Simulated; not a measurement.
**Collinear magnetic orders of CaFe2As2**

Wanted: the moments of CaFe2As2 and the energy of each order that was tried.

Program: an electronic-structure code. Level of theory: PBE; plane-wave spin-polarised DFT, collinear, PAW, self-consistent single point; PAW set soft_1. Results are calculated unless marked as measured.

**Measured values to reproduce.**

For CaFe2As2, orthorhombic, antiferromagnetic (earlier neutron work quoted by the paper), “Low energy spin dynamics in the antiferromagnetic phase of CaFe2As2” (2009, arxiv:0902.4492) quotes earlier work: moment (ordered moment per Fe) about 0.8 μB [Literature neutron value, given elsewhere in the paper as roughly 0.8; measured on …].

Report form: the programs' logs are mostly left out.

In doubt: couplings from runs with rigid moments are approximate, which bears on exchange couplings and what follows from them.

## Step 1: The structure

Symmetry: Fmmm, No. 69, orthorhombic system. Conventional cell: a = 5.488 Å, b = 5.495 Å, c = 11.802 Å, α = 90.00°, β = 90.00°, γ = 90.00°. Nearest to Ca lie 8 As at 3.11 Å. Fe has 4 As at 2.45 Å nearest. Nearest to As lie 4 Fe at 2.45 Å and 1 As at 2.92 Å and 4 Ca at 3.11 Å. Farther neighbours are not listed.

## Step 2: Run 1 (ferro ++)

The density is converged from the given moments; the state reached depends on that start.

All moments start parallel, the simplest order.

input.yaml

```yaml
crystal:
  lattice:
    - [0.0, 2.7476037344, 5.9011939204]
    - [2.7440008356, 0.0, 5.9011939204]
    - [2.7440008356, 2.7476037344, 0.0]
  atoms:
    - { symbol: Ca, position: [0.5, 0.5, 0.5] }
    - { symbol: Fe, position: [0.25, 0.25, 0.25], spin: 2.8 }
    - { symbol: Fe, position: [0.75, 0.75, 0.75], spin: 2.8 }
    - { symbol: As, position: [0.8762355, 0.8762355, 0.1237645] }
    - { symbol: As, position: [0.1237645, 0.1237645, 0.8762355] }
magnetization:
  spin_polarized: true
kpoints:
  mp_grid: { grid: [8, 8, 8] }
hamiltonian:
  xc: pbe
  pseudopotentials: { kind: paw, paw: { folder: soft_1 } }
scf:
  occupations: { method: fermi_dirac, width: 0.05 }
  lower_state_search: "off"
checkpoint:
  write: ground.run
  compress: false
  write_wavefunctions: false
  write_every: 100000
```

Launch:

```sh
dft run input.yaml --threads 4 --pin off --max-ram 8192MiB --backend cpu --events-out ev --progress --plain --runs-dir out
```

Elapsed: 25 s, on 4 threads of Arm Neoverse V1, shared host; peak memory 0.79 GiB.

Site moment by atom:

```
atom  site moment (μB)
 Ca1              0.04
 Fe2              2.39
 Fe3              2.39
 As4             -0.03
 As5             -0.03
```

The run ends ferromagnetic, with moments up to 2.39 μB.

## Step 3: Run 2 (antiferro q=(0,1/2,1/2) +−−+)

Wavevectors q are in fractions of the reciprocal vectors of the first cell as typed.

Now an order with opposed moments, at the same cutoff and smearing.

The cell is doubled to 10 atoms to hold this order.

input.yaml, the sections that differ from step 2:

```yaml
crystal:
  lattice:
    - [0.0, 2.7476037344, 5.9011939204]
    - [5.4880016712, 0.0, 11.8023878408]
    - [5.4880016712, 2.7476037344, 5.9011939204]
  atoms:
    - { symbol: Ca, position: [0.5, 0.0, 0.5] }
    - { symbol: Ca, position: [0.5, 0.5, 0.5] }
    - { symbol: Fe, position: [0.25, 0.0, 0.25], spin: 2.8 }
    - { symbol: Fe, position: [0.25, 0.5, 0.25], spin: -2.8 }
    - { symbol: Fe, position: [0.75, 0.0, 0.75], spin: -2.8 }
    - { symbol: Fe, position: [0.75, 0.5, 0.75], spin: 2.8 }
    - { symbol: As, position: [0.8762355, 0.3762355, 0.1237645] }
    - { symbol: As, position: [0.8762355, 0.8762355, 0.1237645] }
    - { symbol: As, position: [0.1237645, 0.6237645, 0.8762355] }
    - { symbol: As, position: [0.1237645, 0.1237645, 0.8762355] }
kpoints:
  mp_grid: { grid: [8, 4, 8] }
output:
  write_density: true
  write_potential: true
  elf: true
  volumetric_format: npy
# magnetization, hamiltonian, scf, checkpoint: as in step 2
```

The job ended after 40 s (4 threads; peak memory 1.4 GiB; 2.6 min of CPU time).

Site moment by atom:

```
atom  site moment (μB)
 Ca1              0.00
 Ca2              0.00
 Fe3              2.17
 Fe4             -2.17
 Fe5             -2.17
 Fe6              2.17
 As7              0.00
 As8              0.00
 As9              0.00
As10              0.00
```

The run ends antiferromagnetic, with moments up to 2.17 μB, 21.0 meV an atom below the first run in free energy.

## Step 4: Start 3: antiferro q=(1/2,1/2,0) +−−+

This order needs a doubled cell of 10 atoms.

This run holds the same structure in another cell (a 6.509 → 13.019 Å, b 13.016 → 12.425 Å, c 8.514 → 3.883 Å, α 25.8 → 71.8°, β 40.1 → 72.6°, γ 34.7 → 17.4°).

input.yaml, the sections that differ from step 3:

```yaml
crystal:
  lattice:
    - [0.0, 5.4952074688, 11.8023878408]
    - [2.7440008356, 2.7476037344, 11.8023878408]
    - [2.7440008356, 2.7476037344, 0.0]
  atoms:
    - { symbol: Ca, position: [0.0, 0.5, 0.5] }
    - { symbol: Ca, position: [0.5, 0.5, 0.5] }
    - { symbol: Fe, position: [0.0, 0.25, 0.25], spin: 2.8 }
    - { symbol: Fe, position: [0.5, 0.25, 0.25], spin: -2.8 }
    - { symbol: Fe, position: [0.0, 0.75, 0.75], spin: -2.8 }
    - { symbol: Fe, position: [0.5, 0.75, 0.75], spin: 2.8 }
    - { symbol: As, position: [0.0, 0.8762355, 0.1237645] }
    - { symbol: As, position: [0.5, 0.8762355, 0.1237645] }
    - { symbol: As, position: [0.0, 0.1237645, 0.8762355] }
    - { symbol: As, position: [0.5, 0.1237645, 0.8762355] }
kpoints:
  mp_grid: { grid: [4, 8, 8] }
# magnetization, hamiltonian, scf, checkpoint: as in step 3
# output: removed
```

It took 31 s on 4 threads; peak memory 1.4 GiB; 2.1 min of CPU time.

Site moment by atom:

```
atom  site moment (μB)
 Ca1              0.00
 Ca2              0.00
 Fe3              2.29
 Fe4             -2.29
 Fe5             -2.29
 Fe6              2.29
 As7              0.03
 As8             -0.03
 As9             -0.03
As10              0.03
```

The run ends antiferromagnetic, with moments up to 2.29 μB, 16.0 meV an atom above the first run in free energy.

## Step 5: Order 4, typed as antiferro +−

input.yaml, the sections that differ from step 4:

```yaml
crystal:
  lattice:
    - [0.0, 2.7476037344, 5.9011939204]
    - [2.7440008356, 0.0, 5.9011939204]
    - [2.7440008356, 2.7476037344, 0.0]
  atoms:
    - { symbol: Ca, position: [0.5, 0.5, 0.5] }
    - { symbol: Fe, position: [0.25, 0.25, 0.25], spin: 2.8 }
    - { symbol: Fe, position: [0.75, 0.75, 0.75], spin: -2.8 }
    - { symbol: As, position: [0.8762355, 0.8762355, 0.1237645] }
    - { symbol: As, position: [0.1237645, 0.1237645, 0.8762355] }
kpoints:
  mp_grid: { grid: [8, 8, 8] }
# magnetization, hamiltonian, scf, checkpoint: as in step 4
```

Elapsed: 50 s, on 4 threads; peak memory 0.74 GiB.

The run ends antiferromagnetic, with moments up to 2.03 μB, 21.0 meV an atom above the first run in free energy.

## Step 6: Order 5, typed as antiferro q=(0,1/2,1/2) +−+−

This order needs a doubled cell of 10 atoms.

input.yaml, the sections that differ from step 5:

```yaml
crystal:
  lattice:
    - [0.0, 2.7476037344, 5.9011939204]
    - [5.4880016712, 0.0, 11.8023878408]
    - [5.4880016712, 2.7476037344, 5.9011939204]
  atoms:
    - { symbol: Ca, position: [0.5, 0.0, 0.5] }
    - { symbol: Ca, position: [0.5, 0.5, 0.5] }
    - { symbol: Fe, position: [0.25, 0.0, 0.25], spin: 2.8 }
    - { symbol: Fe, position: [0.25, 0.5, 0.25], spin: -2.8 }
    - { symbol: Fe, position: [0.75, 0.0, 0.75], spin: 2.8 }
    - { symbol: Fe, position: [0.75, 0.5, 0.75], spin: -2.8 }
    - { symbol: As, position: [0.8762355, 0.3762355, 0.1237645] }
    - { symbol: As, position: [0.8762355, 0.8762355, 0.1237645] }
    - { symbol: As, position: [0.1237645, 0.6237645, 0.8762355] }
    - { symbol: As, position: [0.1237645, 0.1237645, 0.8762355] }
kpoints:
  mp_grid: { grid: [8, 4, 8] }
# magnetization, hamiltonian, scf, checkpoint: as in step 5
```

It took 33 s on 4 threads; peak memory 1.4 GiB.

The run ends antiferromagnetic, with moments up to 2.22 μB, 36.1 meV an atom below the first run in free energy.

## Step 7: Run 6 (antiferro q=(1/2,0,1/2) +−−+)

This order needs a doubled cell of 10 atoms.

This run holds the same structure in another cell (a 6.509 → 13.019 Å, b 13.016 → 6.508 Å, α 25.8 → 40.2°, β 40.1 → 25.8°).

input.yaml, the sections that differ from step 6:

```yaml
crystal:
  lattice:
    - [0.0, 5.4952074688, 11.8023878408]
    - [2.7440008356, 0.0, 5.9011939204]
    - [2.7440008356, 5.4952074688, 5.9011939204]
  atoms:
    - { symbol: Ca, position: [0.0, 0.5, 0.5] }
    - { symbol: Ca, position: [0.5, 0.5, 0.5] }
    - { symbol: Fe, position: [0.0, 0.25, 0.25], spin: 2.8 }
    - { symbol: Fe, position: [0.5, 0.25, 0.25], spin: -2.8 }
    - { symbol: Fe, position: [0.0, 0.75, 0.75], spin: -2.8 }
    - { symbol: Fe, position: [0.5, 0.75, 0.75], spin: 2.8 }
    - { symbol: As, position: [0.3762355, 0.8762355, 0.1237645] }
    - { symbol: As, position: [0.8762355, 0.8762355, 0.1237645] }
    - { symbol: As, position: [0.6237645, 0.1237645, 0.8762355] }
    - { symbol: As, position: [0.1237645, 0.1237645, 0.8762355] }
kpoints:
  mp_grid: { grid: [4, 8, 8] }
# magnetization, hamiltonian, scf, checkpoint: as in step 6
```

It took 38 s on 4 threads; peak memory 1.3 GiB; 2.5 min of CPU time.

The run ends antiferromagnetic, with moments up to 2.17 μB, 21.3 meV an atom below the first run in free energy.

## Step 8: The states side by side

Lowest of the starts tried; no proof of the ground state. Ranking, by row:

```
                 typed order        final state  order kept  energy over the lowest (meV an atom)  energy (meV a magnetic atom)  largest moment (μB)  net moment (μB a cell)  atoms
antiferro q=(0,1/2,1/2) +-+-  antiferromagnetic         yes                                     0                             0                2.224                       0     10
antiferro q=(1/2,0,1/2) +--+  antiferromagnetic         yes                                 14.81                         37.02                2.173                       0     10
antiferro q=(0,1/2,1/2) +--+  antiferromagnetic         yes                                 15.15                         37.88                2.173                       0     10
                    ferro ++      ferromagnetic         yes                                 36.12                         90.31                2.385                   4.907      5
antiferro q=(1/2,1/2,0) +--+  antiferromagnetic         yes                                 52.17                         130.4                2.287                       0     10
                antiferro +-  antiferromagnetic         yes                                 57.11                         142.8                2.034                       0      5
```

## Step 9: Against a Heisenberg model

Couplings from a run on the lowest state (rigid moments), the nearest shells, then any above a tenth of the largest J:

```
 pair  distance (Å)  mean J (meV)  range within the shell (meV)
Fe–Fe          2.74        -0.905                            33
Fe–Fe          3.88         -8.57                             0
Fe–Fe          5.49         -3.53                           3.4
Fe–Fe          5.90         -1.85                             0
Fe–Fe          6.14          1.24                           2.4
Fe–Fe          6.51        -0.587                           2.0
Fe–Fe          7.06         0.427                           1.9
Fe–Fe          7.77         0.218                             0
```

With E = −Σ J e·e over ordered pairs, summed pair by pair out to 9.90 Å, the orders cost (meV a magnetic atom):

```
                 typed order  self-consistent  from the couplings
antiferro q=(0,1/2,1/2) +-+-              0.0                 0.0
antiferro q=(1/2,0,1/2) +--+             37.0                29.9
antiferro q=(0,1/2,1/2) +--+             37.9               167.7
                    ferro ++             90.3               152.1
antiferro q=(1/2,1/2,0) +--+            130.4               143.8
                antiferro +-            142.8               163.7
```

## Step 10: Outcome

```json
{
  "lowest state found": "antiferromagnetic (typed antiferro q=(0,1/2,1/2) +−+−)",
  "largest site moment in that state": "2.22 μB",
  "net moment a cell in that state": "0 μB",
  "next state": "antiferromagnetic, 37.0 meV a magnetic atom higher"
}
```

In words: Of the runs that finished, the antiferromagnetic state from the start «antiferro q=(0,1/2,1/2) +−+−» lies lowest, with moments up to 2.22 μB, 37 meV a magnetic atom below the next, another antiferromagnetic state. The couplings rank the orders otherwise than the self-consistent runs; why was not tested.

Caveats: Only free energies at a smearing of 0.05 eV are compared; with states at the Fermi level the differences shift at zero width. Only 6 distinct end states were reached, which is no proof of the ground state: further patterns and wavevectors are not in the ranking. Computed site moments are spin alone, inside a sphere; measured ones hold the orbital part as well. The cell is a computed entry of a database, at its computed volume; whether it is the phase that this substance takes at low temperature was not checked, so the results belong to this structure alone. The program's own search for lower states was off in the run that this rests on.

Comparison with the measured values:

| quantity | measured | PBE |
| --- | --- | --- |
| moment (Fe) (μB) | 0.8 | 2.22 (+178.0 %) |

Measured values from arxiv:0902.4492 (2009).

Verdict: The moment is off by +178.0 %. No cell relaxation is part of this session.

[Logs and program files are shortened in this print: banners, set-up blocks, solver, clock and traceback lines can be left out without a mark of their own.]

[Logs are printed without paths, hosts, clocks, repeated set-up lines and the standing remarks that a program may print on its own settings, such as how far it seeks lower states.]

[Hosts, paths, dates, database ids (printed as entryN), source tags and the programs' standing remarks are cut or masked in the printed files.]

[Where a cell is said to come from a database of computed structures, the database is the Materials Project.]
